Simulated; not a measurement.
## The substitutional impurity S_N in BN (P6_3mc) at charge 0

Wanted: the geometry of S_N at charge 0 in BN (P6_3mc), and the states that it brings. We take a cell of 128 host atoms with 1 N taken out and 1 S put in.

Method: plane-wave PAW DFT, r2SCAN; relaxation and single points of a defect supercell.

## (1) The starting structure

The cell holds 128 atoms: 64 B, 63 N and 1 S. Its edges and angles: a = 12.182 Å, b = 12.182 Å, c = 9.832 Å, α = 126.2°, β = 126.2°, γ = 92.6°. It derives from BN (space group P6_3mc). Nearest the centre at fractional (0.552, 0.385, 0.500): S94 at 0.00 Å, B82 at 1.56 Å, B4 at 1.56 Å, B113 at 1.56 Å, B24 at 1.58 Å, N96 at 2.54 Å, N111 at 2.54 Å, N15 at 2.54 Å.

Known beforehand: the electronic dielectric constant, (4.59, 4.59, 4.76), and the static one, (6.67, 6.67, 7.23), computed on the host (DFPT, PBEsol, on the r2SCAN cell), and a cell off the functional's own equilibrium shifts the ionic part.

The cell's shortest repeat is 9.8 Å.

The run is spin-polarised, with the moment locked to 1 μB.

## (2) Relaxation, r2SCAN

Each atom starts 0.05 Å or so off its site in a random direction: a symmetric start keeps its symmetry, and would miss off-centre moves and Jahn–Teller distortions. Forces are taken at one point at (¼, ¼, ¼). The electron count is odd, so at least one spin is unpaired; this run locks the moment at 1 μB.

q0_M1.relax/input.yaml

```yaml
crystal:
  lattice:
    - [-3.81497882, 2.20257905, 4.20687859]
    - [3.81497882, -2.20257905, 4.20687859]
    - [1.27165961, 2.20257905, -4.20687859]
  atoms:
    - { symbol: B, position: [0.33368227, 0.16701561, 0.5] }
    - { symbol: B, position: [0.33368227, 0.66701561, 0.0] }
    - { symbol: B, position: [0.83368227, 0.16701561, 0.0] }
    - { symbol: B, position: [0.83368227, 0.66701561, 0.5] }
    - { symbol: B, position: [0.41701561, 0.08368227, 0.0] }
    - { symbol: B, position: [0.41701561, 0.58368227, 0.5] }
    - { symbol: B, position: [0.91701561, 0.08368227, 0.5] }
    - { symbol: B, position: [0.91701561, 0.58368227, 0.0] }
    - { symbol: "N", position: [0.02098439, 0.35431773, 0.0] }
    - { symbol: "N", position: [0.02098439, 0.85431773, 0.5] }
    - { symbol: "N", position: [0.52098439, 0.35431773, 0.5] }
    - { symbol: "N", position: [0.52098439, 0.85431773, 0.0] }
    - { symbol: "N", position: [0.10431773, 0.27098439, 0.5] }
    - { symbol: "N", position: [0.10431773, 0.77098439, 0.0] }
    - { symbol: "N", position: [0.60431773, 0.27098439, 0.0] }
    - { symbol: "N", position: [0.60431773, 0.77098439, 0.5] }
  supercell: [2, 2, 2]
  defects: [{ substitution: { at: 93, symbol: S } }]
basis:
  ecutwfc: 500
  xc_grid: 2
hamiltonian:
  xc: r2scan
  pseudopotentials: { kind: paw, paw: { folder: soft_1 } }
kpoints:
  mp_grid: { grid: [1, 1, 1], shift: [0.25, 0.25, 0.25] }
magnetization:
  spin_polarized: true
  initial_magnetization: 1
  spin_locking: { lock_magnetization: hard }
scf:
  occupations: { method: fixed }
  max_iter: 100
output:
  forces: true
  charged_corrections: { epsilon: [4.59, 4.59, 4.76], static_epsilon: [6.67, 6.67, 7.23] }
relax:
  f_tol: 0.02
  max_steps: 80
  random_displacement: { amplitude: 0.05, seed: 5811 }
checkpoint:
  write: "../q0_M1.relax.run"
  compress: false
  write_wavefunctions: true
  write_every: 100000
```

Run with:

```
$ dft run input.yaml --threads 8 --pin off --max-ram 22609MiB --backend cpu --events-out ev --progress --plain --runs-dir out
```

Numbers of over 12 decimals in the logs are rounded to 6 here.

What it wrote:

```text
[... repeated set-up lines and file paths are left out, and long positions are rounded to six places ...]
Warning: This run holds its total moment fixed (magnetization.spin_locking.lock_magnetization: hard) and mixes its density by anderson or broyden (scf.mixing.algorithm, typed or taken by auto). [...]
Engine: dft, aarch64-unknown-linux-gnu
Pseudopotentials: kind: paw
Pseudopotential: B, paw, valence charge 3, recommended cutoff 500 eV (meta_gga), soft_1/B.paw
Pseudopotential: N, paw, valence charge 5, recommended cutoff 500 eV (meta_gga), soft_1/N.paw
Pseudopotential: S, paw, valence charge 6, recommended cutoff 500 eV (meta_gga), soft_1/S.paw
Functional definition: r2SCAN
  parameter k0 = 0.174
  parameter k1 = 0.065
  parameter a1 = 4.9479
  exchange = r2scan_x(k0 = k0, k1 = k1, a1 = a1)
  correlation = r2scan_c
Crystal: 128 atoms, lattice volume = 754.123 Å³
Basis set: ecut = 500 eV, 19137 PW (Γ), exchange–correlation on 180×180×144 points (8 copies of the dense FFT grid, shifted against one another)
Bands: 385, of which v1, the nominal top of the filled ones, is band 257 counted from 1 (256 counted from 0)
Symmetry: 1 space group operations
k-points: 1
Non-local potential: B, projectors of the file, l = 0: 2, l = 1: 2, l = 2: 1
Non-local potential: N, projectors of the file, l = 0: 2, l = 1: 2, l = 2: 1
Non-local potential: S, projectors of the file, l = 0: 2, l = 1: 2, l = 2: 1
PAW form: soft (Blöchl's): semilocal exchange-correlation on the pseudo side does not see the compensation charge
PAW frozen core: B, regenerated for the run's functional (the file was generated under x = pbe(κ = 0.804, μ = 0.219515), c = pbe(β = 0.066725))
PAW frozen core: N, regenerated for the run's functional (the file was generated under x = pbe(κ = 0.804, μ = 0.219515), c = pbe(β = 0.066725))
PAW frozen core: S, regenerated for the run's functional (the file was generated under x = pbe(κ = 0.804, μ = 0.219515), c = pbe(β = 0.066725))
PAW one-centre angular grid: B, 302 points (default); XC on 223 of its mesh's 2233 points in the sphere
PAW one-centre angular grid: N, 302 points (default); XC on 160 Gauss nodes
PAW one-centre angular grid: S, 302 points (default); XC on 160 Gauss nodes
Initial density: superposition of atomic densities (chi_scale 0.1, normalization cell, long waves kept (reshape's long-wave potential 0.21 eV rms))
Starting moments: Σ|m| = 1 μB on 128 of 128 sites
Initial wavefunctions: pseudopotential atomic-orbital guess
Functional: x = r2scan, c = r2scan; τ floored in thin density (d = 2e-4 eV/Å³)
SCF iter   1: F=—  HF=-35334.173237 eV  |F-HF|=—  |Δ(HF+E_count)|=         —  Δρ=7.31e-2 (↑7.31e-2 ↓7.31e-2)  dr2=1.31e2  dr2_τ=7.97e0  dr2_m=1.11e-1  M=1.000 μB ∫|m|=1.002 μB  β_m=1.20  ethr=3.10e-3  ⟨swp⟩=5.0  Hψ=2616  notcnv=0  defer=248
preconditioner: auto → Resta (q_TF=auto, 2.559 Å⁻¹)  ε∞=3.6  [insulator: Δε(μ)=0.024 eV  Ē_g=19.135 eV  n_scr=192 (ndim 8)  ℏωp=30.6 eV  f_vac=0.000  ε∞_Penn≈3.6]
spin=Collinear: Resta preconditioning applied to the charge; magnetization (m = ρ↑ − ρ↓) channel mixes plain (no charge-response kernel on spin).
SCF iter   2: F=—  HF=-35318.847768 eV  |F-HF|=—  |Δ(HF+E_count)|=    1.53e1  Δρ=4.68e-2 (↑4.68e-2 ↓4.68e-2)  dr2=5.08e1  dr2_τ=4.32e-1  dr2_m=2.35e-3  M=1.000 μB ∫|m|=1.107 μB  β_m=1.20  ethr=3.10e-3  ⟨swp⟩=3.0  Hψ=1301  notcnv=0  defer=249  κ⁻¹=1.0e0(r=1)
SCF iter   3: F=—  HF=-35316.925647 eV  |F-HF|=—  |Δ(HF+E_count)|=    1.92e0  Δρ=2.33e-2 (↑2.32e-2 ↓2.33e-2)  dr2=1.04e1  dr2_τ=7.65e-2  dr2_m=2.63e-3  M=1.000 μB ∫|m|=1.195 μB  β_m=1.20  ethr=3.10e-3  ⟨swp⟩=3.0  Hψ=1160  notcnv=0  defer=247  κ⁻¹=1.0e-1(r=2)
SCF iter   4: F=—  HF=-35317.552545 eV  |F-HF|=—  |Δ(HF+E_count)|=   6.27e-1  Δρ=1.25e-2 (↑1.25e-2 ↓1.25e-2)  dr2=2.82e0  dr2_τ=2.53e-2  dr2_m=1.03e-3  M=1.000 μB ∫|m|=1.187 μB  β_m=1.20  ethr=2.03e-3  ⟨swp⟩=2.5  Hψ=894  notcnv=0  defer=252  κ⁻¹=1.5e-2(r=3)
SCF iter   5: F=—  HF=-35317.490921 eV  |F-HF|=—  |Δ(HF+E_count)|=   6.16e-2  Δρ=2.13e-3 (↑1.89e-3 ↓2.13e-3)  dr2=7.69e-2  dr2_τ=1.62e-3  dr2_m=2.12e-3  M=1.000 μB ∫|m|=1.115 μB  β_m=1.20  ethr=5.49e-4  ⟨swp⟩=3.0  Hψ=1162  notcnv=0  defer=253  κ⁻¹=4.5e-4(r=4)
SCF iter   6: F=—  HF=-35317.515358 eV  |F-HF|=—  |Δ(HF+E_count)|=   2.44e-2  Δρ=1.78e-3 (↑1.78e-3 ↓1.21e-3)  dr2=3.39e-2  dr2_τ=5.82e-4  dr2_m=1.72e-3  M=1.000 μB ∫|m|=1.121 μB  β_m=1.20  ethr=1.50e-5  ⟨swp⟩=3.5  Hψ=1047  notcnv=0  defer=253  κ⁻¹=2.1e-4(r=5)
SCF iter   7: F=—  HF=-35317.529218 eV  |F-HF|=—  |Δ(HF+E_count)|=   1.39e-2  Δρ=1.99e-3 (↑1.99e-3 ↓1.00e-3)  dr2=4.56e-2  dr2_τ=4.43e-4  dr2_m=2.84e-3  M=1.000 μB ∫|m|=1.116 μB  β_m=1.20  ethr=6.61e-6  ⟨swp⟩=3.5  Hψ=1046  notcnv=0  defer=253  κ⁻¹=8.5e-5(r=6)
SCF iter   8: F=—  HF=-35317.520621 eV  |F-HF|=—  |Δ(HF+E_count)|=   8.60e-3  Δρ=1.59e-3 (↑1.59e-3 ↓1.04e-3)  dr2=2.86e-2  dr2_τ=4.14e-4  dr2_m=1.52e-3  M=1.000 μB ∫|m|=1.122 μB  β_m=1.20  ethr=6.61e-6  ⟨swp⟩=3.5  Hψ=1045  notcnv=0  defer=253  κ⁻¹=6.2e-6(r=7)
SCF iter   9: F=—  HF=-35317.516855 eV  |F-HF|=—  |Δ(HF+E_count)|=   3.77e-3  Δρ=1.08e-3 (↑1.08e-3 ↓5.43e-4)  dr2=9.45e-3  dr2_τ=2.26e-4  dr2_m=1.90e-3  M=1.000 μB ∫|m|=1.139 μB  β_m=1.20  ethr=5.57e-6  ⟨swp⟩=4.5  Hψ=1049  notcnv=0  defer=253  κ⁻¹=2.4e-6(r=8)
SCF iter  10: F=—  HF=-35317.517960 eV  |F-HF|=—  |Δ(HF+E_count)|=   1.11e-3  Δρ=1.07e-3 (↑1.07e-3 ↓4.45e-4)  dr2=1.03e-2  dr2_τ=1.74e-4  dr2_m=1.56e-3  M=1.000 μB ∫|m|=1.149 μB  β_m=1.20  ethr=1.84e-6  ⟨swp⟩=3.0  Hψ=1291  notcnv=0  defer=253  κ⁻¹=3.8e-6(r=8)
SCF iter  11: F=—  HF=-35317.517930 eV  |F-HF|=—  |Δ(HF+E_count)|=   2.96e-5  Δρ=1.06e-3 (↑1.06e-3 ↓4.56e-4)  dr2=1.03e-2  dr2_τ=1.67e-4  dr2_m=1.44e-3  M=1.000 μB ∫|m|=1.152 μB  β_m=1.20  ethr=1.84e-6  ⟨swp⟩=2.5  Hψ=912  notcnv=0  defer=253  κ⁻¹=1.7e-6(r=8)
SCF iter  12: F=—  HF=-35317.517393 eV  |F-HF|=—  |Δ(HF+E_count)|=   5.37e-4  Δρ=1.25e-3 (↑1.25e-3 ↓4.43e-4)  dr2=1.40e-2  dr2_τ=2.18e-4  dr2_m=2.24e-3  M=1.000 μB ∫|m|=1.151 μB  β_m=1.20  ethr=1.84e-6  ⟨swp⟩=2.5  Hψ=1042  notcnv=0  defer=253  κ⁻¹=3.5e-6(r=8)
SCF iter  13: F=—  HF=-35317.505520 eV  |F-HF|=—  |Δ(HF+E_count)|=   1.19e-2  Δρ=1.89e-3 (↑1.89e-3 ↓2.35e-4)  dr2=2.60e-2  dr2_τ=4.41e-4  dr2_m=6.39e-3  M=1.000 μB ∫|m|=1.198 μB  β_m=1.20  ethr=1.84e-6  ⟨swp⟩=4.0  Hψ=1568  notcnv=0  defer=253  κ⁻¹=2.5e-4(r=8)
SCF iter  14: F=—  HF=-35317.502354 eV  |F-HF|=—  |Δ(HF+E_count)|=   3.17e-3  Δρ=2.10e-3 (↑2.10e-3 ↓2.52e-4)  dr2=3.19e-2  dr2_τ=5.46e-4  dr2_m=7.83e-3  M=1.000 μB ∫|m|=1.204 μB  β_m=1.20  ethr=1.84e-6  ⟨swp⟩=2.5  Hψ=1108  notcnv=0  defer=253  κ⁻¹=5.6e-4(r=8)
[...]
relax step   4: F+E_penalty+E_count = -35326.54822974 eV  Δ(F+E_penalty+E_count) = -8.235e-2 eV  max|allowed force component| = 9.488e-1 eV/Å  Δτ_max = 0.0815 Å  (9 SCF iters, dr2 threshold 1.00e-4 eV, accepted)
relax step   5: F+E_penalty+E_count = -35325.58419151 eV  Δ(F+E_penalty+E_count) = +9.640e-1 eV  max|allowed force component| = 4.142e0 eV/Å  Δτ_max = 0.2000 Å  (7 SCF iters, dr2 threshold 1.00e-4 eV, rejected (line search))
relax step   6: F+E_penalty+E_count = -35326.60754694 eV  Δ(F+E_penalty+E_count) = -5.932e-2 eV  max|allowed force component| = 2.243e-1 eV/Å  Δτ_max = 0.0337 Å  (13 SCF iters, accepted)
relax step   7: F+E_penalty+E_count = -35326.61369848 eV  Δ(F+E_penalty+E_count) = -6.152e-3 eV  max|allowed force component| = 2.364e-1 eV/Å  Δτ_max = 0.0102 Å  (9 SCF iters, dr2 threshold 3.14e-6 eV, accepted)
relax step   8: F+E_penalty+E_count = -35326.61678916 eV  Δ(F+E_penalty+E_count) = -3.091e-3 eV  max|allowed force component| = 1.087e-1 eV/Å  Δτ_max = 0.0093 Å  (8 SCF iters, dr2 threshold 3.49e-6 eV, accepted)
relax step   9: F+E_penalty+E_count = -35326.61756676 eV  Δ(F+E_penalty+E_count) = -7.776e-4 eV  max|allowed force component| = 1.648e-2 eV/Å  Δτ_max = 0.0043 Å  (6 SCF iters, dr2 threshold 2.50e-6 eV, accepted)
iter 1 solved again at ethr=7.11e-11 eV; its pass at ethr=3.10e-3 eV (dr2=3.65e-7 eV) is discarded
SCF iter   1: F=—  HF=-35326.617567 eV  |F-HF|=—  |Δ(HF+E_count)|=         —  Δρ=4.89e-6 (↑4.89e-6 ↓4.61e-6)  dr2=3.65e-7  dr2_τ=2.89e-9  dr2_m=5.54e-9  M=1.000 μB ∫|m|=1.145 μB  β_m=1.20  ethr=7.11e-11  ⟨swp⟩=1.0  Hψ=1722  notcnv=0  defer=253
SCF iter   2: F=—  HF=-35326.617567 eV  |F-HF|=—  |Δ(HF+E_count)|=   2.38e-8  Δρ=3.53e-6 (↑3.53e-6 ↓3.45e-6)  dr2=1.96e-7  dr2_τ=1.44e-9  dr2_m=2.29e-10  M=1.000 μB ∫|m|=1.145 μB  β_m=1.20  ethr=7.11e-11  ⟨swp⟩=2.0  Hψ=912  notcnv=0  defer=253  κ⁻¹=1.0e0(r=1)
SCF iter   3: F=—  HF=-35326.617567 eV  |F-HF|=—  |Δ(HF+E_count)|=   3.69e-8  Δρ=1.04e-6 (↑1.04e-6 ↓9.39e-7)  dr2=1.40e-8  dr2_τ=3.40e-10  dr2_m=1.72e-9  M=1.000 μB ∫|m|=1.145 μB  β_m=1.20  ethr=1.95e-11  ⟨swp⟩=3.0  Hψ=2218  notcnv=0  κ⁻¹=3.5e-2(r=2)
SCF iter   4: F=-35326.617567 eV  HF=-35326.617567 eV  |F-HF|=2.18e-11  |Δ(HF+E_count)|=   9.36e-9  Δρ=8.04e-7 (↑8.04e-7 ↓5.46e-7)  dr2=1.15e-8  dr2_τ=8.32e-11  dr2_m=4.70e-10  M=1.000 μB ∫|m|=1.145 μB  ethr=2.73e-12  ⟨swp⟩=3.5  Hψ=1679  notcnv=0
SCF 10 converged in 4 iterations: F = -35326.617567 eV  dr2 = 1.15e-8
relax step  10: F+E_penalty+E_count = -35326.61756683 eV  Δ(F+E_penalty+E_count) = -6.866e-8 eV  max|allowed force component| = 1.681e-2 eV/Å  Δτ_max = 0.0000 Å  (4 SCF iters, accepted)
NSCF: frozen V_eff on 1 k-points
the band table was solved once a step of the walk had ended and its energy, with any forces and stress, was formed, with the checks that follow a solve (3844 applications of the Hamiltonian). They found nothing against the state; [...]
iter 1 solved again at ethr=2.24e-12 eV; its pass at ethr=3.10e-3 eV (dr2=1.15e-8 eV) is discarded
SCF iter   1: F=—  HF=-35326.617567 eV  |F-HF|=—  |Δ(HF+E_count)|=         —  Δρ=8.04e-7 (↑8.04e-7 ↓5.47e-7)  dr2=1.15e-8  dr2_τ=8.33e-11  dr2_m=4.76e-10  M=1.000 μB ∫|m|=1.145 μB  β_m=1.20  ethr=2.24e-12  ⟨swp⟩=1.5  Hψ=2139  notcnv=0
SCF iter   2: F=-35326.617567 eV  HF=-35326.617567 eV  |F-HF|=8.29e-10  |Δ(HF+E_count)|=   2.30e-9  Δρ=6.17e-7 (↑6.17e-7 ↓4.69e-7)  dr2=8.59e-9  dr2_τ=3.94e-11  dr2_m=1.04e-10  M=1.000 μB ∫|m|=1.145 μB  ethr=2.24e-12  ⟨swp⟩=3.0  Hψ=1678  notcnv=0
SCF 11 converged in 2 iterations: F = -35326.617567 eV  dr2 = 8.59e-9
NSCF: frozen V_eff on 1 k-points
the band table was solved once a step of the walk had ended and its energy, with any forces and stress, was formed, with the checks that follow a solve (2381 applications of the Hamiltonian). They found nothing against the state; [...]
SCF converged after 2 iterations
Stability not checked: this state was not tested for a lower state beside it, because the mixer in use, unlike msr1, does not test its closes by its own steps (another_mixer; see scf.mixing.algorithm and scf.lower_state_search)
Magnetization: 1.0000 μB (257.0000 up, 256.0000 down)
Absolute magnetization: 1.1469 μB (∫|ρ↑−ρ↓|, with the PAW one-centre terms)
Spin contamination: 0.0027 ħ² per cell (⟨S²⟩ above its minimum at these occupations)
Per-site moments (μB) at R_I (Å): [(0.000837161, 0.638235), (0.00495673, 0.635879), (0.000336068, 0.641774), [... 125 left out ...]
Free energy (F): -35326.617567 eV
Harris-Foulkes:  -35326.617567 eV  (|F-HF|=8.29e-10)
Internal energy: -35326.617567 eV  (E = F + TS)
E sigma→0 (E₀):  -35326.617567 eV
Fermi energy:    16.832051 (↑ 16.832051, ↓ 10.937821) eV
--- Per-component energies (eV) ---
  E_band       = 1484.540835
  E_kinetic    = 11797.198523
  E_local      = -10090.089330  (includes V_loc(G=0)·N_el)
  E_nonlocal   = 2669.517817
  E_hartree    = 3167.793272
  E_xc         = -5923.431205
  E_vxc        = -8127.152469  (∫ρ·V_xc dr)
  E_paw        = -13918.872306  (= ΣΔE_a)
  E_vpaw       = -1542.830333  (= ΣTr[D̂ρ^β])
  E_aug_tail   = 0.001363  (compensation charges beyond the density's cutoff)
  E_vtau       = 442.308719  (kinetic-family band-sum trace: ∫τ·v_τ [+ j·A + Jᵃ·Aᵃ] dr)
  E_ewald      = -23025.583050
  E_core_change = -3.152652  (= ΣΔE_core)
  E_smearing   = -0.000000  (= −TS)
  E_closure    = -0.000000  (closes the sum)
  Σ components = -35326.617567   (vs F -35326.617567, Δ=0.00e0)
--- Forces (eV/Å), atoms counted from 1 ---
  atom   1  B      0.00016143    -0.00133150    -0.00244799
  atom   2  B     -0.00116978     0.00497155    -0.00202752
  [... 1 atom left out ...]
  atom   4  B     -0.00393110    -0.00313609     0.01308919
  [... 10 atoms left out ...]
  atom  15  N      0.00320286     0.00315032    -0.00765137
  atom  16  N     -0.00129698     0.00401901    -0.00585018
  [... 7 atoms left out ...]
  atom  24  B      0.00154268     0.00860628    -0.00131415
  [... 52 atoms left out ...]
  atom  77  N     -0.00927721     0.00022152    -0.00076958
  [... 4 atoms left out ...]
  atom  82  B      0.01092228    -0.00796091    -0.01406602
  [... 11 atoms left out ...]
  atom  94  S     -0.00196330     0.01688867     0.00446862
  [... 1 atom left out ...]
  atom  96  N     -0.00641472    -0.00235173     0.00067127
  [... 14 atoms left out ...]
  atom 111  N      0.00513469    -0.00497773    -0.00126601
  [... 1 atom left out ...]
  atom 113  B     -0.01037848    -0.00950784     0.00106054
  [... 15 atoms left out ...]
  max |Σ_I F_I| component: 3.36e-3 eV/Å
--- Band table (eV) ---
  k-point 0 ↑: bands = ["-9.7908", "-9.7577", "-9.1061", "-9.0706", [... 377 left out ...] "24.0365", "24.0650", "24.1162", "24.2111"]
  k-point 0 ↓: bands = ["-9.7724", "-9.7502", "-9.0984", "-9.0598", [... 377 left out ...] "24.0472", "24.0887", "24.1320", "24.2360"]
--- Relaxed structure (10 steps of the walk, 9 accepted, 0 SCFs on fresh bases) ---
  F+E_penalty+E_count = -35326.61756683 eV   max|allowed force component| = 1.681e-2 eV/Å
  atoms:
    - { symbol: B, position: [0.162477, 0.080251, 0.246031] }
    - { symbol: B, position: [0.163087, 0.332901, -0.004920] }
    [... 1 atom left out ...]
    - { symbol: B, position: [0.397017, 0.324259, 0.213304] }
    [... 10 atoms left out ...]
    - { symbol: N, position: [0.295511, 0.130259, -0.012226] }
    - { symbol: N, position: [0.296391, 0.384143, 0.242029] }
    [... 7 atoms left out ...]
    - { symbol: B, position: [0.443630, 0.282221, 0.499202] }
    [... 52 atoms left out ...]
    - { symbol: N, position: [0.552073, 0.132948, 0.246881] }
    [... 4 atoms left out ...]
    - { symbol: B, position: [0.683361, 0.329273, 0.499352] }
    [... 11 atoms left out ...]
    - { symbol: S, position: [0.546487, 0.384351, 0.499150] }
    [... 1 atom left out ...]
    - { symbol: N, position: [0.804548, 0.385405, 0.751831] }
    [... 14 atoms left out ...]
    - { symbol: N, position: [0.807035, 0.641716, 0.010778] }
    [... 1 atom left out ...]
    - { symbol: B, position: [0.683147, 0.610323, 0.785380] }
    [... 15 atoms left out ...]
```

Run time: 23 min. Hardware: 8 threads of Arm Neoverse V2, shared host; peak memory 4.8 GiB.

Relaxation path:

| step | energy less that of the first step (eV) | largest force component (eV/Å) |
| --- | --- | --- |
| 1 | 0.0000 | 9.5184 |
| 2 | -6.7478 | 4.3696 |
| 3 | -8.8956 | 2.1875 |
| 4 | -8.9779 | 0.9488 |
| 5 | -8.0139 | 4.1418 |
| 6 | -9.0372 | 0.2243 |
| 7 | -9.0434 | 0.2364 |
| 8 | -9.0465 | 0.1087 |
| 9 | -9.0472 | 0.0165 |
| 10 | -9.0472 | 0.0168 |

Relaxation step 5 was tried and not accepted.

The atoms that moved most (Å, from the sites as typed, ahead of the random displacement, the mean shift of all atoms taken out):

```
atom      dx      dy      dz  length
 B82  -0.161   0.093   0.109   0.216
B113   0.169   0.114   0.065   0.214
  B4  -0.014  -0.203   0.064   0.214
 B24   0.037  -0.022  -0.199   0.204
 N89  -0.022   0.013  -0.065   0.070
 N90   0.026   0.025  -0.060   0.070
 N11  -0.008  -0.035  -0.059   0.069
 N92  -0.039   0.023   0.051   0.069
```

The largest force component ends at 0.0168 eV/Å, within the tolerance of 0.02 eV/Å. The energy fell by 9.05 eV, counted from the randomly displaced start.

Neighbours of S94 at the end:

```
atom  distance (Å)
 B24         1.725
  B4         1.774
B113         1.775
 B82         1.825
N125         2.561
 N16         2.561
 N11         2.583
 N90         2.584
 N15         2.602
 N77         2.603
N111         2.603
 N96         2.604
 N89         2.614
 N74         2.633
N123         2.634
```

[end of part 1 of 2]

[Logs are printed without paths, hosts, clocks, repeated set-up lines and the standing remarks that a program may print on its own settings, such as how far it seeks lower states.]

[Hosts, paths, dates, database ids (printed as entryN), source tags and the programs' standing remarks are cut or masked in the printed files.]

[A defect's name tells the site on which it was built; relaxed atoms can leave that site.]

[For some hosts the program warned that the k-mesh of the response run may be too coarse for force constants and the static dielectric constant; such warnings are not shown here.]
